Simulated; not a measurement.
# Mo_Ga (0) in a 54-atom cell of GaN (F-43m), part 2 of 2

Aim: the structure, spin and electronic states of Mo_Ga in GaN (F-43m) with charge 0. The model is a cell of 54 host atoms with 1 Ga taken out and 1 Mo put in.

Plane-wave PAW DFT, r2SCAN; relaxation and single points of a defect supercell.

So far: The structure; Relaxing the atoms, r2SCAN.

## 3. Single point on the relaxed structure

Level of this step: plane-wave PAW DFT, r2SCAN; single point of a neutral defect supercell on the structure relaxed with r2SCAN; PAW set soft_1.

This run also reports how far each state near the gap is spread, and the spin density at the nuclei.

q0_M3.point/input.yaml

```yaml
crystal:
  checkpoint: "../q0_M3.relax.run"
  host: checkpoint
basis:
  ecutwfc: 500
  xc_grid: 2
hamiltonian:
  xc: r2scan
  pseudopotentials: { kind: paw, paw: { folder: soft_1 } }
kpoints:
  mp_grid: { grid: [2, 2, 2], shift: [0.5, 0.5, 0.5] }
magnetization:
  spin_polarized: true
  initial_magnetization: 3
  spin_locking: { lock_magnetization: hard }
scf:
  occupations: { method: fermi_dirac, width: 0.01 }
  max_iter: 60
output:
  forces: true
  eigenvalues: true
  charged_corrections:
    epsilon: 6.0
    static_epsilon: 10.56
    defect_position: [0.333333, 0.666667, 0.666667]
  eigenstates: { localisation: true }
  populations: true
  efg: {}
checkpoint:
  read: "../q0_M3.relax.run"
  write: "../q0_M3.point.run"
  compress: false
  write_wavefunctions: false
  write_every: 100000
```

Run with:

```bash
dft run input.yaml --threads 8 --pin off --max-ram 15073MiB --backend cpu --events-out ev --progress --plain --runs-dir out
```

Numbers of over 12 decimals in the logs are rounded to 6 here.

What it wrote:

```text
[...]
crystal.checkpoint: the structure is that of <dir>, a `relax` run, at its step 7: its result, under r2scan at a charge of 0 e; 54 atoms read, 1 with a starting moment; crystal.structure_sha256 for this input is
Mo: output.efg is read without spin–orbit coupling, which moves field gradients at and beside such atoms by some per cent and up to a factor of two; PAW files take it under magnetization.noncollinear and magnetization.spin_orbit
[...]
Crystal: 54 atoms, lattice volume = 614.353 Å³
Basis set: ecut = 500 eV, 15593 PW (Γ), exchange–correlation on 144×144×144 points (8 copies of the dense FFT grid, shifted against one another)
Bands: 299, of which v1, the nominal top of the filled ones, is band 244 counted from 1 (243 counted from 0)
Symmetry: 1 space group operations
[...]
k-points: 4 of 8 (time reversal used)
[...]
Stability of the state it starts from, as read at its close in the collinear treatment: not read, because the mixer in use, unlike msr1, does not test its closes by its own steps (another_mixer); its run was given moments
Starting moments: Σ|m| = 3 μB on 1 of 54 sites; this step starts from the density that it was given
[...]
SCF iter   2: F=-113935.896297 eV  HF=-113935.896297 eV  |F-HF|=1.75e-9  |Δ(HF+E_count)|=   6.74e-9  Δρ=1.11e-6 (↑1.11e-6 ↓9.77e-7)  dr2=2.75e-8  dr2_τ=1.40e-10  dr2_m=1.05e-10  M=3.000 μB ∫|m|=3.153 μB  ethr=8.04e-12  ⟨swp⟩=3.0  Hψ=5367  notcnv=0
SCF 1 converged in 2 iterations: F = -113935.896297 eV  dr2 = 2.75e-8
[...]
this state was not tested for a lower state beside it, because the mixer in use, unlike msr1, does not test its closes by its own steps (another_mixer; see scf.mixing.algorithm and scf.lower_state_search)
SCF converged after 2 iterations
Magnetization: 3.0000 μB (245.0000 up, 242.0000 down)
Absolute magnetization: 3.1406 μB (∫|ρ↑−ρ↓|, with the PAW one-centre terms)
[...]
Per-site moments (μB) at R_I (Å): [(0.00110138, 0.802665), (0.00502168, 0.802840), (0.000864324, 0.803121), [... 51 left out ...]
Free energy (F): -113935.896297 eV
[...]
Internal energy: -113935.896297 eV  (E = F + TS)
E sigma→0 (E₀):  -113935.896297 eV
Fermi energy:    12.591709 (↑ 12.842501, ↓ 11.035154) eV
[...]
--- Forces (eV/Å), atoms counted from 1 ---
  atom   1  Ga    -0.00061646     0.00079250    -0.00052085
  atom   2  N      0.00082710     0.00066520     0.00067270
  [... 10 atoms left out ...]
  atom  13  Ga     0.00342953    -0.00136549    -0.00270489
  [... 4 atoms left out ...]
  atom  18  N     -0.00316035     0.00061669    -0.00165401
  [... 2 atoms left out ...]
  atom  21  Ga     0.00016327    -0.00147550     0.00250645
  [... 3 atoms left out ...]
  atom  25  Ga    -0.00151199     0.00199399    -0.00160683
  [... 4 atoms left out ...]
  atom  30  N      0.00006070    -0.00337034     0.00012277
  [... 3 atoms left out ...]
  atom  34  N      0.00205216     0.00417904    -0.00681957
  atom  35  Mo    -0.01135591    -0.01183873    -0.00041670
  atom  36  N      0.00241417     0.00444552     0.00193780
  [... 10 atoms left out ...]
  atom  47  Ga     0.00112070     0.00087898    -0.00128824
  [... 3 atoms left out ...]
  atom  51  Ga    -0.00083529     0.00111415     0.00160337
  [... 3 atoms left out ...]
  max |Σ_I F_I| component: 1.31e-3 eV/Å
--- PAW observables at the nuclei: V_zz in 10²¹ V/m², potentials from the cell's mean, atoms counted from 1 ---
  [... 24 lines on atoms farther from the defect left out ...]
  atom  13  Ga V_zz =    +1.468874   η = 0.9661   by run symmetry: allowed
            electrostatic potential = -4135.499915 V   contact ρ = 191345.574997 e/Å³   contact ρ_s (e/Å³): all electrons +1.111731, valence +1.087296
  [... 8 lines on atoms farther from the defect left out ...]
  atom  18  N  V_zz =    -1.448852   η = 0.2183   by run symmetry: allowed
[...]
atom  21  Ga V_zz =    +1.439134   η = 0.9935   by run symmetry: allowed
[...]
atom  25  Ga V_zz =    +1.473329   η = 0.9687   by run symmetry: allowed
[...]
atom  30  N  V_zz =    -1.452130   η = 0.2187   by run symmetry: allowed
[...]
atom  34  N  V_zz =    -1.444909   η = 0.2126   by run symmetry: allowed
[...]
atom  35  Mo V_zz =    +5.691546   η = 0.0316   by run symmetry: allowed
[...]
atom  36  N  V_zz =    -1.128236   η = 0.0114   by run symmetry: allowed
[...]
atom  47  Ga V_zz =    +1.484088   η = 0.9624   by run symmetry: allowed
[...]
atom  51  Ga V_zz =    +1.441588   η = 0.9946   by run symmetry: allowed
[...]
--- Band table (eV; the first three rows and the last of 8) ---
[...]
[... further k-points left out ...]
--- Löwdin populations: 54 sites ---
  site symbol       q [e]    m [muB]
     0     Ga     12.1662     0.0053
     1      N      5.8064     0.0059
  [... 10 atoms left out ...]
    12     Ga     12.1926     0.0340
  [... 4 atoms left out ...]
    17      N      5.7615     0.0220
  [... 2 atoms left out ...]
    20     Ga     12.1924     0.0336
  [... 3 atoms left out ...]
    24     Ga     12.1926     0.0340
  [... 4 atoms left out ...]
    29      N      5.7615     0.0219
  [... 3 atoms left out ...]
    33      N      5.7626     0.0228
    34     Mo     12.9189     2.1905
    35      N      5.7410     0.0145
  [... 10 atoms left out ...]
    46     Ga     12.1925     0.0337
  [... 3 atoms left out ...]
    50     Ga     12.1925     0.0336
  [... 3 atoms left out ...]
  spilling = 0.001772 (of n_electrons = 487.000000)
```

It took 53 s on 8 threads of Arm Neoverse V2, shared host; peak memory 8 GiB.

States next to the filling edge at the first k-point, on the run's own zero (eigenstates.tsv). The participation number counts the atoms that a state is spread over, of 54; bands count from 0.

| spin | band | energy (eV) | occupation | participation | largest share on | share |
| --- | --- | --- | --- | --- | --- | --- |
| down | 236 | 8.883 | 1.00 | 33.1 | N38 | 0.07 |
| down | 237 | 8.884 | 1.00 | 31.6 | N22 | 0.05 |
| down | 238 | 9.086 | 1.00 | 34.9 | N42 | 0.05 |
| down | 239 | 9.087 | 1.00 | 34.9 | N8 | 0.04 |
| down | 240 | 9.527 | 1.00 | 31.2 | N40 | 0.05 |
| down | 241 | 9.527 | 1.00 | 31.2 | N2 | 0.05 |
| down | 242 | 12.536 | 0.00 | 53.1 | N10 | 0.02 |
| down | 243 | 13.350 | 0.00 | 2.8 | Mo35 | 0.59 |
| down | 244 | 13.351 | 0.00 | 2.8 | Mo35 | 0.59 |
| down | 245 | 13.536 | 0.00 | 7.5 | Mo35 | 0.34 |
| down | 246 | 13.878 | 0.00 | 6.9 | Mo35 | 0.35 |
| up | 239 | 9.054 | 1.00 | 34.8 | N24 | 0.04 |
| up | 240 | 9.503 | 1.00 | 30.4 | N40 | 0.05 |
| up | 241 | 9.503 | 1.00 | 30.4 | N2 | 0.05 |
| up | 242 | 11.035 | 1.00 | 2.7 | Mo35 | 0.60 |
| up | 243 | 11.036 | 1.00 | 2.7 | Mo35 | 0.60 |
| up | 244 | 12.430 | 1.00 | 50.4 | Mo35 | 0.05 |
| up | 245 | 13.057 | 0.00 | 6.2 | Mo35 | 0.37 |
| up | 246 | 13.079 | 0.00 | 5.1 | Mo35 | 0.41 |
| up | 247 | 13.085 | 0.00 | 5.0 | Mo35 | 0.41 |
| up | 248 | 14.273 | 0.00 | 50.9 | Mo35 | 0.04 |
| up | 249 | 14.412 | 0.00 | 47.0 | Ga37 | 0.04 |

Under r2SCAN at the first k-point of a 2×2×2 shifted mesh, the highest filled state is spin up, spread over 50 of 54 atoms, and the lowest empty one, 0.11 eV above it, is spin down, spread over 53 of 54 atoms.

Valence electrons by atom (Löwdin), nearest atoms first, with the excess over far atoms of the same element, which can also hold differences between inequivalent host sites (the log counts sites from 0):

| atom | distance from the centre (Å) | electrons | excess |
| --- | --- | --- | --- |
| Mo35 | 0.02 | 12.919 | - |
| N30 | 2.02 | 5.761 | -0.046 |
| N34 | 2.03 | 5.763 | -0.045 |
| N18 | 2.03 | 5.761 | -0.046 |
| N36 | 2.03 | 5.741 | -0.066 |
| Ga25 | 3.20 | 12.193 | 0.027 |
| Ga13 | 3.20 | 12.193 | 0.027 |
| Ga47 | 3.20 | 12.192 | 0.026 |

The largest moments in the atoms' spheres: Mo35 1.22, N36 0.02, N34 0.02, N18 0.02, N30 0.02, N50 0.01 μB.

Isotropic hyperfine couplings from the contact spin densities (Fermi contact term with core polarisation, no dipolar part), the largest:

| atom | isotope | distance from the centre (Å) | contact spin density (e/Å³) | A (MHz) |
| --- | --- | --- | --- | --- |
| Mo35 | 95Mo | 0.02 | -4.34 | 62.8 |
| Ga23 | 69Ga | 3.20 | 1.13 | 60.0 |
| Ga53 | 69Ga | 3.20 | 1.13 | 59.9 |
| Ga31 | 69Ga | 3.20 | 1.13 | 59.8 |
| Ga5 | 69Ga | 3.20 | 1.11 | 59.1 |
| Ga47 | 69Ga | 3.20 | 1.11 | 59.1 |
| Ga51 | 69Ga | 3.20 | 1.11 | 59.1 |
| Ga21 | 69Ga | 3.20 | 1.11 | 59.1 |
| Ga13 | 69Ga | 3.20 | 1.11 | 59.1 |
| Ga25 | 69Ga | 3.20 | 1.11 | 59.1 |

From the caveats of place-levels on the r2SCAN run of this state at a 2×2×2 shifted mesh, each cut to its opening words:

- charge 0 (3 μB): a band-filling correction moves a carrier to the host's band edge, which changes its energy by -0.527 eV
- charge 0 (3 μB): its moments are held at its close (magnetization.spin_locking), by a field of 0.056 eV a Bohr magneton, and its energy and levels are of the state that this [...]
- charge 0 (3 μB): flagged: stability check not made

## 4. Summary of results

```
charge                                                                 : 0
total moment                                                           : 3.00 μB, locked in the input
energy gained in the first finished relaxation of this state as set up : 1.57 eV, from the randomly displaced start
largest displacement from the ideal sites                              : 0.08 Å
neighbours of Mo35                                                     : N 2.01, N 2.03, N 2.03, N 2.03, Ga 3.19, Ga 3.19, Ga 3.19, Ga 3.20, Ga 3.20, Ga 3.20, Ga 3.20, Ga 3.20, Ga 3.20, Ga 3.22 Å
move of Mo35 off its site                                              : 0.02 Å
highest filled state at the first k-point                              : spin up, spread over 50 of 54 atoms
lowest empty state at the first k-point                                : 0.11 eV above it, spin down, spread over 53 of 54 atoms
```

In words: At charge 0 the cell relaxes by 1.57 eV from its start (a figure that depends in part on that start) in its first finished relaxation; after the last one (r2SCAN) atoms stand up to 0.08 Å from the ideal sites; at the first k-point the highest filled state is spread over 50 of 54 atoms and the lowest empty one lies 0.11 eV above it. place-levels (r2SCAN) holds charge 0 at 3 μB (lowest) and 1 μB (0.17 eV over the lowest), and puts (+1/0) at 2.24 eV (with band filling) and (0/−1) at 2.61 eV (with band filling) above the valence top, with a gap of 2.17 eV. The energy fell by 1.572 eV from the randomly displaced start; against the sites as typed, N36 ends farthest off, by 0.08 Å. Under r2SCAN at a 2×2×2 shifted mesh, the place-levels run that reads this state adds a band-filling term of -0.53 eV, which it does where it finds carriers beyond a band edge of the host. Keep in mind: r2SCAN makes the gap too small and tends to spread out bound carriers.

[Logs are printed without paths, hosts, clocks, repeated set-up lines and the standing remarks that a program may print on its own settings, such as how far it seeks lower states.]

[Hosts, paths, dates, database ids (printed as entryN), source tags and the programs' standing remarks are cut or masked in the printed files.]

[A defect's name tells the site on which it was built; relaxed atoms can leave that site.]

[For some hosts the program warned that the k-mesh of the response run may be too coarse for force constants and the static dielectric constant; such warnings are not shown here.]
